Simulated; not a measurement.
**SiO2 (P3_121): P_Si, q = +1**

Wanted: the geometry of P_Si at charge +1 in SiO2 (P3_121), and the states that it brings. We take a cell of 72 host atoms with 1 Si taken out and 1 P put in.

Calculated with an electronic-structure code; plane-wave PAW DFT, r2SCAN, HSE06 and PBE0 form with 0.4 exact exchange; relaxation and single points of a defect supercell at fixed charge in a uniform background.

**1. Starting point**

The cell holds 72 atoms: 23 Si, 48 O and 1 P. Cell: a = 9.842 Å, b = 9.842 Å, c = 10.833 Å, α = 90.0°, β = 90.0°, γ = 120.0°. It derives from SiO2 (space group P3_121). Nearest the centre at fractional (0.266, 0.266, 0.500): P10 at 0.00 Å, O9 at 1.61 Å, O14 at 1.61 Å, O16 at 1.62 Å, O4 at 1.62 Å, Si30 at 3.06 Å, Si38 at 3.06 Å, Si12 at 3.06 Å. The cell carries charge +1.

Coordinates:

```xyz
72
Lattice="9.8422 0.0000 0.0000 -4.9211 8.5236 0.0000 0.0000 0.0000 10.8331" Properties=species:S:1:pos:R:3 pbc="T T T"
Si    1.3066    2.2631    0.0000
Si   -1.1539    1.9987    3.6110
Si    2.3079    0.0000    1.8055
O     0.3072    1.7610    4.2497
O     0.7818    3.6474    0.6387
O    -1.0891    3.1152    2.4442
O     1.3715    1.1466    1.1668
O     3.2424    0.6144    2.9723
O     2.7678    2.5008    4.7778
P     1.3066    2.2631    5.4165
Si   -1.1539    1.9987    9.0276
Si    2.3079    0.0000    7.2220
O     0.3072    1.7610    9.6663
O     0.7818    3.6474    6.0552
O    -1.0891    3.1152    7.8608
O     1.3715    1.1466    6.5833
O     3.2424    0.6144    8.3889
O     2.7678    2.5008   10.1944
Si   -1.1539    6.5249    0.0000
Si   -3.6145    6.2605    3.6110
Si   -0.1527    4.2618    1.8055
O    -2.1533    6.0228    4.2497
O    -1.6787    7.9092    0.6387
O    -3.5496    7.3770    2.4442
O    -1.0891    5.4084    1.1668
O     0.7818    4.8762    2.9723
O     0.3072    6.7626    4.7778
Si   -1.1539    6.5249    5.4165
Si   -3.6145    6.2605    9.0276
Si   -0.1527    4.2618    7.2220
O    -2.1533    6.0228    9.6663
O    -1.6787    7.9092    6.0552
O    -3.5496    7.3770    7.8608
O    -1.0891    5.4084    6.5833
O     0.7818    4.8762    8.3889
O     0.3072    6.7626   10.1944
Si    6.2277    2.2631    0.0000
Si    3.7672    1.9987    3.6110
Si    7.2290    0.0000    1.8055
O     5.2283    1.7610    4.2497
O     5.7029    3.6474    0.6387
O     3.8320    3.1152    2.4442
O     6.2926    1.1466    1.1668
O     8.1635    0.6144    2.9723
O     7.6889    2.5008    4.7778
Si    6.2277    2.2631    5.4165
Si    3.7672    1.9987    9.0276
Si    7.2290    0.0000    7.2220
O     5.2283    1.7610    9.6663
O     5.7029    3.6474    6.0552
O     3.8320    3.1152    7.8608
O     6.2926    1.1466    6.5833
O     8.1635    0.6144    8.3889
O     7.6889    2.5008   10.1944
Si    3.7672    6.5249    0.0000
Si    1.3066    6.2605    3.6110
Si    4.7684    4.2618    1.8055
O     2.7678    6.0228    4.2497
O     3.2424    7.9092    0.6387
O     1.3715    7.3770    2.4442
O     3.8320    5.4084    1.1668
O     5.7029    4.8762    2.9723
O     5.2283    6.7626    4.7778
Si    3.7672    6.5249    5.4165
Si    1.3066    6.2605    9.0276
Si    4.7684    4.2618    7.2220
O     2.7678    6.0228    9.6663
O     3.2424    7.9092    6.0552
O     1.3715    7.3770    7.8608
O     3.8320    5.4084    6.5833
O     5.7029    4.8762    8.3889
O     5.2283    6.7626   10.1944
```

Known beforehand: the electronic dielectric constant, (2.49, 2.49, 2.52), and the static one, (4.64, 4.64, 4.86), computed on the host (DFPT, PBEsol, on the r2SCAN cell), and a cell off the functional's own equilibrium shifts the ionic part.

The cell's shortest repeat is 9.8 Å.

**2. Geometry, r2SCAN**

Random displacements of about 0.05 Å break the site symmetry at the start, so that the relaxation can reach a distorted minimum if there is one. Forces are taken at one point at (¼, ¼, ¼). The cell holds 1 electron fewer than the neutral one, with a uniform background that keeps it neutral on the whole.

File qp1.relax/input.yaml:

```yaml
crystal:
  lattice:
    - [4.92110207, 0.0, 0.0]
    - [-2.46055103, 4.2617994, 0.0]
    - [0.0, 0.0, 5.41653476]
  atoms:
    - { symbol: Si, position: [0.531029, 0.531029, 0.0] }
    - { symbol: Si, position: [0.0, 0.468971, 0.666667] }
    - { symbol: Si, position: [0.468971, 0.0, 0.333333] }
    - { symbol: O, position: [0.269038, 0.413213, 0.784584] }
    - { symbol: O, position: [0.586787, 0.855825, 0.117918] }
    - { symbol: O, position: [0.144175, 0.730962, 0.451251] }
    - { symbol: O, position: [0.413213, 0.269038, 0.215416] }
    - { symbol: O, position: [0.730962, 0.144175, 0.548749] }
    - { symbol: O, position: [0.855825, 0.586787, 0.882082] }
  supercell: [2, 2, 2]
  defects: [{ substitution: { at: 9, symbol: P } }]
total_charge: 1
basis:
  ecutwfc: 500
  xc_grid: 2
hamiltonian:
  xc: r2scan
  pseudopotentials: { kind: paw, paw: { folder: soft_1 } }
kpoints:
  mp_grid: { grid: [1, 1, 1], shift: [0.25, 0.25, 0.25] }
scf:
  occupations: { method: fixed }
  max_iter: 100
output:
  forces: true
  charged_corrections:
    epsilon: [2.49, 2.49, 2.52]
    static_epsilon: [4.64, 4.64, 4.86]
    defect_position: [0.265514, 0.265514, 0.5]
relax:
  f_tol: 0.02
  max_steps: 60
  random_displacement: { amplitude: 0.05, seed: 8798 }
checkpoint:
  write: "../qp1.relax.run"
  compress: false
  write_wavefunctions: true
  write_every: 100000
```

Command:

```console
> dft run input.yaml --threads 8 --pin off --max-ram 18841MiB --backend cpu --events-out ev --progress --plain --runs-dir out
```

Numbers of over 12 decimals in the logs are rounded to 6 here.

What it wrote:

```text
[... repeated set-up lines and file paths are left out, and long positions are rounded to six places ...]
Engine: dft, aarch64-unknown-linux-gnu
Pseudopotentials: kind: paw
Pseudopotential: Si, paw, valence charge 4, recommended cutoff 500 eV (meta_gga), soft_1/Si.paw
Pseudopotential: O, paw, valence charge 6, recommended cutoff 500 eV (meta_gga), soft_1/O.paw
Pseudopotential: P, paw, valence charge 5, recommended cutoff 500 eV (meta_gga), soft_1/P.paw
Functional definition: r2SCAN
  parameter k0 = 0.174
  parameter k1 = 0.065
  parameter a1 = 4.9479
  exchange = r2scan_x(k0 = k0, k1 = k1, a1 = a1)
  correlation = r2scan_c
Crystal: 72 atoms, lattice volume = 908.797 Å³
Basis set: ecut = 500 eV, 23025 PW (Γ), exchange–correlation on 144×144×160 points (8 copies of the dense FFT grid, shifted against one another)
Bands: 264, of which v1, the nominal top of the filled ones, is band 192 counted from 1 (191 counted from 0)
Symmetry: 1 space group operations
k-points: 1
Non-local potential: Si, projectors of the file, l = 0: 2, l = 1: 2, l = 2: 1
Non-local potential: O, projectors of the file, l = 0: 2, l = 1: 2, l = 2: 1
Non-local potential: P, projectors of the file, l = 0: 2, l = 1: 2, l = 2: 1
PAW form: soft (Blöchl's): semilocal exchange-correlation on the pseudo side does not see the compensation charge
PAW frozen core: Si, regenerated for the run's functional (the file was generated under x = pbe(κ = 0.804, μ = 0.219515), c = pbe(β = 0.066725))
PAW frozen core: O, regenerated for the run's functional (the file was generated under x = pbe(κ = 0.804, μ = 0.219515), c = pbe(β = 0.066725))
PAW frozen core: P, regenerated for the run's functional (the file was generated under x = pbe(κ = 0.804, μ = 0.219515), c = pbe(β = 0.066725))
PAW one-centre angular grid: Si, 302 points (default); XC on 160 Gauss nodes
PAW one-centre angular grid: O, 302 points (default); XC on 160 Gauss nodes
PAW one-centre angular grid: P, 302 points (default); XC on 160 Gauss nodes
Initial density: superposition of atomic densities (chi_scale 0.1, normalization cell, long waves kept (reshape's long-wave potential 0.04 eV rms))
Initial wavefunctions: pseudopotential atomic-orbital guess
Functional: x = r2scan, c = r2scan; τ floored in thin density (d = 2e-4 eV/Å³)
SCF iter   1: F=—  HF=-42875.334431 eV  |F-HF|=—  |Δ(HF+E_count)|=         —  Δρ=1.36e-1  dr2=1.56e2  dr2_τ=1.68e1  ethr=3.10e-3  ⟨swp⟩=5.0  Hψ=868  notcnv=0  defer=67
preconditioner: auto → Resta (q_TF=auto, 2.363 Å⁻¹)  ε∞=2.6  [insulator: Δε(μ)=8.256 eV  Ē_g=19.290 eV  n_scr=212 (ndim 8)  ℏωp=24.1 eV  f_vac=0.005  ε∞_Penn≈2.6]
SCF iter   2: F=—  HF=-42837.608568 eV  |F-HF|=—  |Δ(HF+E_count)|=    3.77e1  Δρ=4.49e-2  dr2=9.45e0  dr2_τ=3.16e0  ethr=3.10e-3  ⟨swp⟩=4.0  Hψ=626  notcnv=0  defer=69
SCF iter   3: F=—  HF=-42840.464976 eV  |F-HF|=—  |Δ(HF+E_count)|=    2.86e0  Δρ=2.23e-2  dr2=2.56e0  dr2_τ=1.79e-1  ethr=2.46e-3  ⟨swp⟩=3.0  Hψ=282  notcnv=0  defer=69
SCF iter   4: F=—  HF=-42840.878700 eV  |F-HF|=—  |Δ(HF+E_count)|=   4.14e-1  Δρ=2.57e-3  dr2=3.98e-2  dr2_τ=5.99e-3  ethr=6.67e-4  ⟨swp⟩=5.0  Hψ=396  notcnv=0  defer=70
SCF iter   5: F=—  HF=-42840.887703 eV  |F-HF|=—  |Δ(HF+E_count)|=   9.00e-3  Δρ=1.44e-3  dr2=1.32e-2  dr2_τ=1.75e-3  ethr=1.04e-5  ⟨swp⟩=3.0  Hψ=490  notcnv=0  defer=70
SCF iter   6: F=—  HF=-42840.886566 eV  |F-HF|=—  |Δ(HF+E_count)|=   1.14e-3  Δρ=2.43e-4  dr2=4.78e-4  dr2_τ=5.03e-5  ethr=3.44e-6  ⟨swp⟩=3.0  Hψ=387  notcnv=0  defer=70
SCF iter   7: F=—  HF=-42840.887635 eV  |F-HF|=—  |Δ(HF+E_count)|=   1.07e-3  Δρ=8.00e-5  dr2=4.10e-5  dr2_τ=5.31e-6  ethr=1.24e-7  ⟨swp⟩=2.0  Hψ=456  notcnv=0  defer=69
SCF iter   8: F=-42840.887645 eV  HF=-42840.887647 eV  |F-HF|=2.21e-6  |Δ(HF+E_count)|=   1.20e-5  Δρ=3.27e-5  dr2=6.73e-6  dr2_τ=9.02e-7  ethr=2.60e-9  ⟨swp⟩=5.0  Hψ=985  notcnv=0
SCF 1 converged in 8 iterations: F = -42840.887645 eV  dr2 = 6.73e-6
  greatest PAW one-centre occupation: 0.874 electrons in one spin orbital (limit 2), on the O atom at site 51 (counted from 0), in its partial waves of l = 0
relax step   1: F+E_penalty+E_count = -42840.88764457 eV  Δ(F+E_penalty+E_count) = +0.000e0 eV  max|allowed force component| = 5.584e0 eV/Å  Δτ_max = 0.0000 Å  (8 SCF iters, dr2 threshold 1.00e-5 eV, accepted)
[... the SCF cycles and remarks between the steps are left out from here to the last step ...]
relax step   2: F+E_penalty+E_count = -42843.31051932 eV  Δ(F+E_penalty+E_count) = -2.423e0 eV  max|allowed force component| = 3.418e0 eV/Å  Δτ_max = 0.0550 Å  (6 SCF iters, dr2 threshold 1.00e-4 eV, accepted)
relax step   3: F+E_penalty+E_count = -42844.92082363 eV  Δ(F+E_penalty+E_count) = -1.610e0 eV  max|allowed force component| = 1.060e0 eV/Å  Δτ_max = 0.2000 Å  (7 SCF iters, dr2 threshold 1.00e-4 eV, accepted)
relax step   4: F+E_penalty+E_count = -42845.07933008 eV  Δ(F+E_penalty+E_count) = -1.585e-1 eV  max|allowed force component| = 1.879e-1 eV/Å  Δτ_max = 0.0819 Å  (6 SCF iters, dr2 threshold 1.00e-4 eV, accepted)
relax step   5: F+E_penalty+E_count = -42845.08337210 eV  Δ(F+E_penalty+E_count) = -4.042e-3 eV  max|allowed force component| = 7.104e-2 eV/Å  Δτ_max = 0.0079 Å  (5 SCF iters, dr2 threshold 2.21e-6 eV, accepted)
relax step   6: F+E_penalty+E_count = -42845.08572631 eV  Δ(F+E_penalty+E_count) = -2.354e-3 eV  max|allowed force component| = 2.548e-2 eV/Å  Δτ_max = 0.0223 Å  (8 SCF iters, accepted)
SCF iter   1: F=—  HF=-42845.083828 eV  |F-HF|=—  |Δ(HF+E_count)|=         —  Δρ=5.89e-4  dr2=2.00e-3  dr2_τ=2.50e-2  ethr=4.98e-6  ⟨swp⟩=5.0  Hψ=669  notcnv=0  defer=70
SCF iter   2: F=—  HF=-42845.085428 eV  |F-HF|=—  |Δ(HF+E_count)|=   1.60e-3  Δρ=3.39e-4  dr2=6.85e-4  dr2_τ=3.51e-5  ethr=5.20e-7  ⟨swp⟩=2.0  Hψ=466  notcnv=0  defer=70
SCF iter   3: F=—  HF=-42845.085332 eV  |F-HF|=—  |Δ(HF+E_count)|=   9.56e-5  Δρ=9.95e-5  dr2=5.15e-5  dr2_τ=7.48e-6  ethr=1.78e-7  ⟨swp⟩=2.0  Hψ=388  notcnv=0  defer=70
SCF iter   4: F=—  HF=-42845.086063 eV  |F-HF|=—  |Δ(HF+E_count)|=   7.30e-4  Δρ=3.70e-5  dr2=5.40e-6  dr2_τ=5.25e-7  ethr=1.34e-8  ⟨swp⟩=3.0  Hψ=452  notcnv=0  defer=68
SCF iter   5: F=—  HF=-42845.086068 eV  |F-HF|=—  |Δ(HF+E_count)|=   5.07e-6  Δρ=1.18e-5  dr2=9.85e-7  dr2_τ=1.22e-7  ethr=1.41e-9  ⟨swp⟩=2.0  Hψ=388  notcnv=0  defer=68
SCF iter   6: F=-42845.086068 eV  HF=-42845.086068 eV  |F-HF|=1.82e-9  |Δ(HF+E_count)|=   1.43e-7  Δρ=2.16e-6  dr2=3.15e-8  dr2_τ=1.63e-9  ethr=2.60e-11  ⟨swp⟩=4.0  Hψ=1126  notcnv=0
SCF 7 converged in 6 iterations: F = -42845.086068 eV  dr2 = 3.15e-8
relax step   7: F+E_penalty+E_count = -42845.08606784 eV  Δ(F+E_penalty+E_count) = -3.415e-4 eV  max|allowed force component| = 1.429e-2 eV/Å  Δτ_max = 0.0093 Å  (6 SCF iters, accepted)
NSCF: frozen V_eff on 1 k-points
the band table was solved once a step of the walk had ended and its energy, with any forces and stress, was formed, with the checks that follow a solve (1418 applications of the Hamiltonian). They found nothing against the state; [...]
iter 1 solved again at ethr=8.17e-12 eV; its pass at ethr=3.10e-3 eV (dr2=3.14e-8 eV) is discarded
SCF iter   1: F=—  HF=-42845.086068 eV  |F-HF|=—  |Δ(HF+E_count)|=         —  Δρ=2.16e-6  dr2=3.14e-8  dr2_τ=1.63e-9  ethr=8.17e-12  ⟨swp⟩=1.0  Hψ=734  notcnv=0
SCF iter   2: F=-42845.086068 eV  HF=-42845.086068 eV  |F-HF|=1.56e-9  |Δ(HF+E_count)|=   2.51e-9  Δρ=1.05e-6  dr2=8.32e-9  dr2_τ=3.28e-10  ethr=8.17e-12  ⟨swp⟩=4.0  Hψ=702  notcnv=0
SCF 8 converged in 2 iterations: F = -42845.086068 eV  dr2 = 8.32e-9
NSCF: frozen V_eff on 1 k-points
the band table was solved once a step of the walk had ended and its energy, with any forces and stress, was formed, with the checks that follow a solve (934 applications of the Hamiltonian). They found nothing against the state; [...]
SCF converged after 2 iterations
Free energy (F): -42845.086068 eV
Harris-Foulkes:  -42845.086068 eV  (|F-HF|=1.56e-9)
Internal energy: -42845.086068 eV  (E = F + TS)
E sigma→0 (E₀):  -42845.086068 eV
Fermi energy:    2.058984 eV
--- Per-component energies (eV) ---
  E_band       = -1976.566479
  E_kinetic    = 9418.807343
  E_local      = -23608.344689  (includes V_loc(G=0)·N_el)
  E_nonlocal   = 2994.846440
  E_hartree    = 8664.360383
  E_xc         = -4727.731032
  E_vxc        = -6225.156867  (∫ρ·V_xc dr)
  E_paw        = -20450.862686  (= ΣΔE_a)
  E_vpaw       = -2275.270600  (= ΣTr[D̂ρ^β])
  E_aug_tail   = 0.013643  (compensation charges beyond the density's cutoff)
  E_vtau       = 389.817409  (kinetic-family band-sum trace: ∫τ·v_τ [+ j·A + Jᵃ·Aᵃ] dr)
  E_ewald      = -15132.793493
  E_core_change = -3.381978  (= ΣΔE_core)
  E_smearing   = -0.000000  (= −TS)
  E_closure    = -0.000000  (closes the sum)
  E_deformation_potential = 11.841521  (in the stress; not in F)
  Σ components = -42845.086068   (vs F -42845.086068, Δ=0.00e0)
--- Forces (eV/Å), atoms counted from 1 ---
  atom   1  Si    -0.00042728     0.00041429    -0.00022489
  atom   2  Si    -0.00018900     0.00249895    -0.00043201
  [... 1 atom left out ...]
  atom   4  O     -0.00444728    -0.00047519    -0.00305154
  [... 4 atoms left out ...]
  atom   9  O     -0.00513862    -0.00261045     0.00339265
  atom  10  P      0.00915616     0.01424860    -0.00035337
  [... 1 atom left out ...]
  atom  12  Si     0.00222147     0.00050867     0.00113011
  [... 1 atom left out ...]
  atom  14  O     -0.00060767    -0.00676271    -0.00346108
  [... 1 atom left out ...]
  atom  16  O      0.00300081    -0.00445100     0.00322615
  [... 13 atoms left out ...]
  atom  30  Si    -0.00333183    -0.00132535     0.00028139
  [... 1 atom left out ...]
  atom  32  O      0.00068726    -0.00141666     0.00132938
  [... 5 atoms left out ...]
  atom  38  Si     0.00087287    -0.00282978    -0.00095700
  [... 34 atoms left out ...]
  max |Σ_I F_I| component: 6.99e-4 eV/Å
--- Charged-cell corrections in eV (Makov–Payne, q = +1.000 e, ε = [4.640, 4.640, 4.860]) ---
  F (periodic)     = -42845.086068  (uncorrected; the corrections below are reported, never added to it)
  E_corr1          = +0.447975  (monopole, q²α_M/2ε̄L, of the cell on which ε is isotropic)
  F Makov-Payne    = -42844.638093  (F + E_corr1; no measured alignment; for a localised charge, not one spread in a band: unchecked)
  no potential alignment in this run, which stands beside a crystal: run the host's input off dft write-host-input, and read the two finished runs by dft place-levels (neither reads a slab, a wire or a sheet, whose cell leaves a vacuum)
--- Band table (eV) ---
  k-point 0: bands = ["-20.5249", "-18.4986", "-18.4619", "-18.4384", [... 256 left out ...] "14.8514", "14.9516", "14.9763", "15.0763"]
--- Relaxed structure (7 steps of the walk, 7 accepted, 0 SCFs on fresh bases) ---
  F+E_penalty+E_count = -42845.08606784 eV   max|allowed force component| = 1.429e-2 eV/Å
  atoms:
    - { symbol: Si, position: [0.264440, 0.264085, -0.000332] }
    - { symbol: Si, position: [-0.004019, 0.235093, 0.333332] }
    [... 1 atom left out ...]
    - { symbol: O, position: [0.132489, 0.205951, 0.400420] }
    [... 4 atoms left out ...]
    - { symbol: O, position: [0.413244, 0.289715, 0.440219] }
    - { symbol: P, position: [0.259885, 0.259669, 0.499598] }
    [... 1 atom left out ...]
    - { symbol: Si, position: [0.235313, -0.004160, 0.665886] }
    [... 1 atom left out ...]
    - { symbol: O, position: [0.290168, 0.413117, 0.558967] }
    [... 1 atom left out ...]
    - { symbol: O, position: [0.206071, 0.132281, 0.598797] }
    [... 13 atoms left out ...]
    - { symbol: Si, position: [0.233122, 0.495717, 0.667938] }
    [... 1 atom left out ...]
    - { symbol: O, position: [0.290741, 0.922489, 0.558404] }
    [... 5 atoms left out ...]
    - { symbol: Si, position: [0.495855, 0.232615, 0.331307] }
    [... 34 atoms left out ...]
```

Wall time 82 s (8 threads of Arm Neoverse V1, shared host); peak memory 2.2 GiB.

Step by step:

```
step  energy less that of the first step (eV)  largest force component (eV/Å)
   1                                   0.0000                          5.5841
   2                                  -2.4229                          3.4177
   3                                  -4.0332                          1.0597
   4                                  -4.1917                          0.1879
   5                                  -4.1957                          0.0710
   6                                  -4.1981                          0.0255
   7                                  -4.1984                          0.0143
```

The atoms that moved most (Å, from the sites as typed, ahead of the random displacement, the mean shift of all atoms taken out):

```csv
atom,dx,dy,dz,length
O9,-0.127,-0.028,-0.005,0.131
O14,0.040,-0.123,0.004,0.129
O40,-0.089,0.019,0.078,0.120
O34,0.063,-0.066,-0.077,0.119
O4,-0.018,-0.003,0.092,0.094
O16,0.005,-0.016,-0.092,0.094
O17,-0.011,0.053,-0.049,0.073
O6,0.050,0.017,0.048,0.071
```

The largest force component ends at 0.0143 eV/Å, within the tolerance of 0.02 eV/Å. The energy fell by 4.20 eV, counted from the randomly displaced start.

Neighbours of P10 at the end:

```csv
atom,distance (Å)
O9,1.527
O14,1.527
O4,1.531
O16,1.531
Si30,3.067
Si38,3.067
Si12,3.069
Si2,3.069
```

(Part 1 of 3 ends here.)

[Logs are printed without paths, hosts, clocks, repeated set-up lines and the standing remarks that a program may print on its own settings, such as how far it seeks lower states.]

[Hosts, paths, dates, database ids (printed as entryN), source tags and the programs' standing remarks are cut or masked in the printed files.]

[A defect's name tells the site on which it was built; relaxed atoms can leave that site.]

[For some hosts the program warned that the k-mesh of the response run may be too coarse for force constants and the static dielectric constant; such warnings are not shown here.]
